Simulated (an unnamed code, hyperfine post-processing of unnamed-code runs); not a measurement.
# A contact shift by hand: 71Ga in MnGa2S4

A spin-polarised calculation (DFT, PBEsol+U, plane-wave PAW, default files (PAW set soft_2), collinear spin, scalar-relativistic; the unnamed code) with all Mn moments parallel (S = 2.5 each) puts a spin density ρ↑ − ρ↓ of 1.019 e/Å³, counted along the moments, at one Ga nucleus (4 Mn through links of 105° (4)). Take g = 2, spin-only moments and Θ = 0 K (a pure Curie law); γ/2π of 71Ga is 13.0208 MHz/T.

**Task.** Find the contact field, the hyperfine constant and the contact shift at 298 K and 380 K, supposing that the crystal is a paramagnet with these local moments at both.

1. A spin density ρ_s carries a moment density μB ρ_s, and the contact field is B_c = (2μ₀/3) μB ρ_s. For 1 e/Å³ that is 7.769 T, so B_c = 7.917 T.

2. With H = A S·I summed over the ions, A = γB_c/(2πS) = 13.0208 × 7.917 / 2.5 = 41.2 MHz.

3. In a field B0 the paramagnet reaches only a fraction of saturation, M/M_sat = g μB (S + 1) B0 / [3 k_B (T − Θ)]. At 298 K this is 5.2595e-03 per tesla, or 2.47 % at 4.7 T.

4. The shift is that fraction of B_c over B0, so B0 drops out: δ = 7.917 × 5.2595e-03 × 10⁶ = 41600 ppm at 298 K.

5. At 380 K it scales by (298 − Θ)/(380 − Θ) = 0.784, to 32700 ppm.

6. The sign says that the spin at the nucleus is parallel to the Mn moments, as where half-filled orbitals delocalise onto the site. Over this level and the 2 others of the session's ladder with the same moment and an open gap (any hybrids aside), the field runs from 7.92 to 11.3 T. The flip reverses only 2 of the 4 nearest couplings; if all are alike and farther ones are small, Θ would be near -38 K, and at 298 K every shift would be 0.89 times the value at Θ = 0. Orbital and pseudocontact parts are not included.

Run time: 37 s on 4 threads of Arm Neoverse V1, shared host (unnamed code, SCF and fields at the nuclei, PBEsol+U, spin-polarised, MnGa2S4, 14 atoms, k-mesh 2×4×4, cutoff 420 eV).

[Hosts, paths, dates, database ids (printed as entryN), source tags and the programs' standing remarks are cut or masked in the printed files.]
